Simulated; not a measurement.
# Magnetic state of LaCrGe3 from several starts

A self-consistent run ends on one state, which hangs on the start. Several orders of LaCrGe3 are therefore started and their energies compared.

Main program and level: unnamed code; PBEsol; plane-wave spin-polarised DFT, collinear, default PAW files, self-consistent single point.

Experimental background.

“Suppression of ferromagnetism in the LaVxCr1-xGe3 system” (2013, arxiv:1305.7258) quotes from earlier work for LaCrGe3, hexagonal perovskite type (powder): moment (previously reported ordered moment per Cr) 1.22 μB [literature value quoted from an earlier neutron study].

Most raw output is cut from this account.

In doubt: warnings of the run leave room for a lower electronic state (step 6), so energies may not be the lowest and differences between runs may mislead.

## (1) The starting structure

Symmetry: P6_3/mmc, No. 194, hexagonal system. The conventional cell has a = 6.200 Å, b = 6.200 Å, c = 5.766 Å, α = 90.00°, β = 90.00°, γ = 120.00°. Nearest to La lie 12 Ge at 3.11 to 3.25 Å. Nearest to Cr lie 6 Ge at 2.53 Å. Nearest to Ge lie 2 Cr at 2.53 Å and 2 Ge at 2.60 Å and 4 La at 3.11 to 3.25 Å. Farther neighbours are not listed.

## (2) Order 1, typed as ferro ++

A self-consistent run from these starting moments shows which magnetic state they lead to.

All moments start parallel, the simplest order.

Input file input.yaml:

```yaml
crystal:
  lattice:
    - [6.2004, 0.0, 0.0]
    - [-3.1002, 5.3697039136, 0.0]
    - [0.0, 0.0, 5.766]
  atoms:
    - { symbol: La, position: [0.3333333333, 0.6666666667, 0.75] }
    - { symbol: La, position: [0.6666666667, 0.3333333333, 0.25] }
    - { symbol: Cr, position: [0.0, 0.0, 0.0], spin: 2.5 }
    - { symbol: Cr, position: [0.0, 0.0, 0.5], spin: 2.5 }
    - { symbol: Ge, position: [0.19335, 0.3867, 0.25] }
    - { symbol: Ge, position: [0.80665, 0.19335, 0.75] }
    - { symbol: Ge, position: [0.6133, 0.80665, 0.25] }
    - { symbol: Ge, position: [0.80665, 0.6133, 0.75] }
    - { symbol: Ge, position: [0.19335, 0.80665, 0.25] }
    - { symbol: Ge, position: [0.3867, 0.19335, 0.75] }
magnetization:
  spin_polarized: true
kpoints:
  mp_grid: { grid: [6, 6, 6] }
hamiltonian:
  xc: pbesol
scf:
  occupations: { method: fermi_dirac, width: 0.05 }
checkpoint:
  write: ground.run
  compress: false
  write_wavefunctions: false
  write_every: 100000
```

Run with:

```sh
$ dft run input.yaml --threads 4 --pin off --max-ram 15360MiB --backend cpu --events-out ev --progress --plain --runs-dir out
```

Run time: 14 s. Hardware: 4 threads of Intel Xeon 6975P-C (Granite Rapids), shared host; peak memory 1.2 GiB.

Site moment by atom:

| atom | site moment (μB) |
| --- | --- |
| La1 | -0.06 |
| La2 | -0.06 |
| Cr3 | 1.50 |
| Cr4 | 1.50 |
| Ge5 | -0.04 |
| Ge6 | -0.04 |
| Ge7 | -0.04 |
| Ge8 | -0.04 |
| Ge9 | -0.04 |
| Ge10 | -0.04 |

The run ends ferromagnetic, with moments up to 1.50 μB.

## (3) Order 2, typed as antiferro +−

Opposed moments come next; the k mesh has the same density, so that energies compare.

Edit input.yaml of step 2 so:

```diff
@@ -9,3 +9,3 @@
     - { symbol: Cr, position: [0.0, 0.0, 0.0], spin: 2.5 }
-    - { symbol: Cr, position: [0.0, 0.0, 0.5], spin: 2.5 }
+    - { symbol: Cr, position: [0.0, 0.0, 0.5], spin: -2.5 }
     - { symbol: Ge, position: [0.19335, 0.3867, 0.25] }
```

It took 2.8 min on 4 threads; peak memory 3.2 GiB; 11 min of CPU time.

Site moment by atom:

| atom | site moment (μB) |
| --- | --- |
| La1 | -0.06 |
| La2 | -0.06 |
| Cr3 | 1.50 |
| Cr4 | 1.50 |
| Ge5 | -0.04 |
| Ge6 | -0.04 |
| Ge7 | -0.04 |
| Ge8 | -0.04 |
| Ge9 | -0.04 |
| Ge10 | -0.04 |

The run ends ferromagnetic, with moments up to 1.50 μB; some typed moments turned over.

## (4) Order 3, typed as antiferro q=(0,1/2,0) +−+−

Wavevectors q are in fractions of the reciprocal vectors of the first cell as typed.

The cell is doubled to 20 atoms to hold this order.

Input file input.yaml:

```yaml
crystal:
  lattice:
    - [6.2004, 0.0, 0.0]
    - [-6.2004, 10.7394078272, 0.0]
    - [0.0, 0.0, 5.766]
  atoms:
    - { symbol: La, position: [0.3333333333, 0.3333333334, 0.75] }
    - { symbol: La, position: [0.3333333333, 0.8333333333, 0.75] }
    - { symbol: La, position: [0.6666666667, 0.1666666666, 0.25] }
    - { symbol: La, position: [0.6666666667, 0.6666666666, 0.25] }
    - { symbol: Cr, position: [0.0, 0.0, 0.0], spin: 2.5 }
    - { symbol: Cr, position: [0.0, 0.5, 0.0], spin: -2.5 }
    - { symbol: Cr, position: [0.0, 0.0, 0.5], spin: 2.5 }
    - { symbol: Cr, position: [0.0, 0.5, 0.5], spin: -2.5 }
    - { symbol: Ge, position: [0.19335, 0.19335, 0.25] }
    - { symbol: Ge, position: [0.19335, 0.69335, 0.25] }
    - { symbol: Ge, position: [0.80665, 0.096675, 0.75] }
    - { symbol: Ge, position: [0.80665, 0.596675, 0.75] }
    - { symbol: Ge, position: [0.6133, 0.403325, 0.25] }
    - { symbol: Ge, position: [0.6133, 0.903325, 0.25] }
    - { symbol: Ge, position: [0.80665, 0.30665, 0.75] }
    - { symbol: Ge, position: [0.80665, 0.80665, 0.75] }
    - { symbol: Ge, position: [0.19335, 0.403325, 0.25] }
    - { symbol: Ge, position: [0.19335, 0.903325, 0.25] }
    - { symbol: Ge, position: [0.3867, 0.096675, 0.75] }
    - { symbol: Ge, position: [0.3867, 0.596675, 0.75] }
magnetization:
  spin_polarized: true
kpoints:
  mp_grid: { grid: [6, 3, 6] }
hamiltonian:
  xc: pbesol
scf:
  occupations: { method: fermi_dirac, width: 0.05 }
checkpoint:
  write: ground.run
  compress: false
  write_wavefunctions: false
  write_every: 100000
```

It took 61 s on 4 threads; peak memory 3.7 GiB; 4 min of CPU time.

Site moment by atom:

| atom | site moment (μB) |
| --- | --- |
| La1 | 0.01 |
| La2 | -0.01 |
| La3 | -0.01 |
| La4 | 0.01 |
| Cr5 | 1.50 |
| Cr6 | -1.50 |
| Cr7 | 1.50 |
| Cr8 | -1.50 |
| Ge9 | -0.03 |
| Ge10 | 0.03 |
| Ge11 | -0.03 |
| Ge12 | 0.03 |
| Ge13 | 0.03 |
| Ge14 | -0.03 |
| Ge15 | 0.03 |
| Ge16 | -0.03 |
| Ge17 | 0.03 |
| Ge18 | -0.03 |
| Ge19 | -0.03 |
| Ge20 | 0.03 |

The run ends antiferromagnetic, with moments up to 1.50 μB, 1.33 meV an atom above the first run in free energy.

## (5) Run 4 (antiferro q=(0,1/2,0) +−−+)

This order needs a doubled cell of 20 atoms.

Edit input.yaml of step 4 so:

```diff
@@ -12,4 +12,4 @@
     - { symbol: Cr, position: [0.0, 0.5, 0.0], spin: -2.5 }
-    - { symbol: Cr, position: [0.0, 0.0, 0.5], spin: 2.5 }
-    - { symbol: Cr, position: [0.0, 0.5, 0.5], spin: -2.5 }
+    - { symbol: Cr, position: [0.0, 0.0, 0.5], spin: -2.5 }
+    - { symbol: Cr, position: [0.0, 0.5, 0.5], spin: 2.5 }
     - { symbol: Ge, position: [0.19335, 0.19335, 0.25] }
```

Elapsed: 9.4 min, on 4 threads; peak memory 11 GiB.

The run was cut off at the time limit after its SCF loop had closed; no result of it is taken.

## (6) Order 5, typed as antiferro q=(0,0,1/2) +−+−

The cell is doubled to 20 atoms to hold this order.

This run holds the same structure in another cell (b 12.401 → 6.200 Å, c 5.766 → 11.532 Å).

Input file input.yaml:

```yaml
crystal:
  lattice:
    - [6.2004, 0.0, 0.0]
    - [-3.1002, 5.3697039136, 0.0]
    - [0.0, 0.0, 11.532]
  atoms:
    - { symbol: La, position: [0.3333333333, 0.6666666667, 0.375] }
    - { symbol: La, position: [0.3333333333, 0.6666666667, 0.875] }
    - { symbol: La, position: [0.6666666667, 0.3333333333, 0.125] }
    - { symbol: La, position: [0.6666666667, 0.3333333333, 0.625] }
    - { symbol: Cr, position: [0.0, 0.0, 0.0], spin: 2.5 }
    - { symbol: Cr, position: [0.0, 0.0, 0.5], spin: -2.5 }
    - { symbol: Cr, position: [0.0, 0.0, 0.25], spin: 2.5 }
    - { symbol: Cr, position: [0.0, 0.0, 0.75], spin: -2.5 }
    - { symbol: Ge, position: [0.19335, 0.3867, 0.125] }
    - { symbol: Ge, position: [0.19335, 0.3867, 0.625] }
    - { symbol: Ge, position: [0.80665, 0.19335, 0.375] }
    - { symbol: Ge, position: [0.80665, 0.19335, 0.875] }
    - { symbol: Ge, position: [0.6133, 0.80665, 0.125] }
    - { symbol: Ge, position: [0.6133, 0.80665, 0.625] }
    - { symbol: Ge, position: [0.80665, 0.6133, 0.375] }
    - { symbol: Ge, position: [0.80665, 0.6133, 0.875] }
    - { symbol: Ge, position: [0.19335, 0.80665, 0.125] }
    - { symbol: Ge, position: [0.19335, 0.80665, 0.625] }
    - { symbol: Ge, position: [0.3867, 0.19335, 0.375] }
    - { symbol: Ge, position: [0.3867, 0.19335, 0.875] }
magnetization:
  spin_polarized: true
kpoints:
  mp_grid: { grid: [6, 6, 3] }
hamiltonian:
  xc: pbesol
scf:
  occupations: { method: fermi_dirac, width: 0.05 }
checkpoint:
  write: ground.run
  compress: false
  write_wavefunctions: false
  write_every: 100000
```

It took 29 s on 4 threads; peak memory 2.2 GiB; 1.9 min of CPU time.

The run ends antiferromagnetic, with moments up to 1.67 μB, 6.21 meV an atom above the first run in free energy.

## (7) Ranking

Lowest of the starts tried; no proof of the ground state; «order kept» is no where a typed moment turned over or fell under 0.15 μB. Ranking, by row:

| typed order | final state | order kept | energy over the lowest (meV an atom) | energy (meV a magnetic atom) | largest moment (μB) | net moment (μB a cell) | atoms |
| --- | --- | --- | --- | --- | --- | --- | --- |
| ferro ++ | ferromagnetic | yes | 0 | 0 | 1.504 | 2.665 | 10 |
| antiferro +- | ferromagnetic | no | 0 | 0 | 1.504 | 2.665 | 10 |
| antiferro q=(0,1/2,0) +-+- | antiferromagnetic | yes | 1.33 | 6.649 | 1.499 | 0 | 20 |
| antiferro q=(0,0,1/2) +-+- | antiferromagnetic | yes | 6.214 | 31.07 | 1.671 | 0 | 20 |

## (8) Outcome

```json
{"lowest state found": "ferromagnetic (typed ferro ++)", "largest site moment in that state": "1.50 μB", "net moment a cell in that state": "2.66 μB", "next state": "antiferromagnetic, 6.65 meV a magnetic atom higher"}
```

In words: Of the runs that finished, the ferromagnetic state from the start «ferro ++» lies lowest, with moments up to 1.50 μB, 6.6 meV a magnetic atom below the next, an antiferromagnetic state. 1 of 4 starts lost or turned typed moments, so their energies belong to the state reached, not the one typed. Not in the ranking, since the run did not finish: «antiferro q=(0,1/2,0) +−−+». These are free energies at a smearing of 0.05 eV; extrapolated to zero width the step to the next state is 5.12 meV a magnetic atom.

**Limits.** Only free energies at a smearing of 0.05 eV are compared; with states at the Fermi level the differences shift at zero width. Only 3 distinct end states were reached, which is no proof of the ground state: further patterns and wavevectors are not in the ranking. Computed site moments are spin alone, inside a sphere; measured ones hold the orbital part as well. The cell is a database entry; whether it is the phase that this substance takes at low temperature was not checked, so the results belong to this structure alone.

Computed beside measured:

```
        quantity  measured          PBEsol
moment (Cr) (μB)      1.22  1.50 (+23.3 %)
```

Measured values from arxiv:1305.7258 (2013).

Verdict: The moment is off by +23.3 %. No cell relaxation is part of this session.

[Logs and program files are shortened in this print: banners, set-up blocks, solver, clock and traceback lines can be left out without a mark of their own.]

[Logs are printed without paths, hosts, clocks, repeated set-up lines and the standing remarks that a program may print on its own settings, such as how far it seeks lower states.]

[Hosts, paths, dates, database ids (printed as entryN), source tags and the programs' standing remarks are cut or masked in the printed files.]

[Where a cell is said to come from a database of computed structures, the database is the Materials Project.]
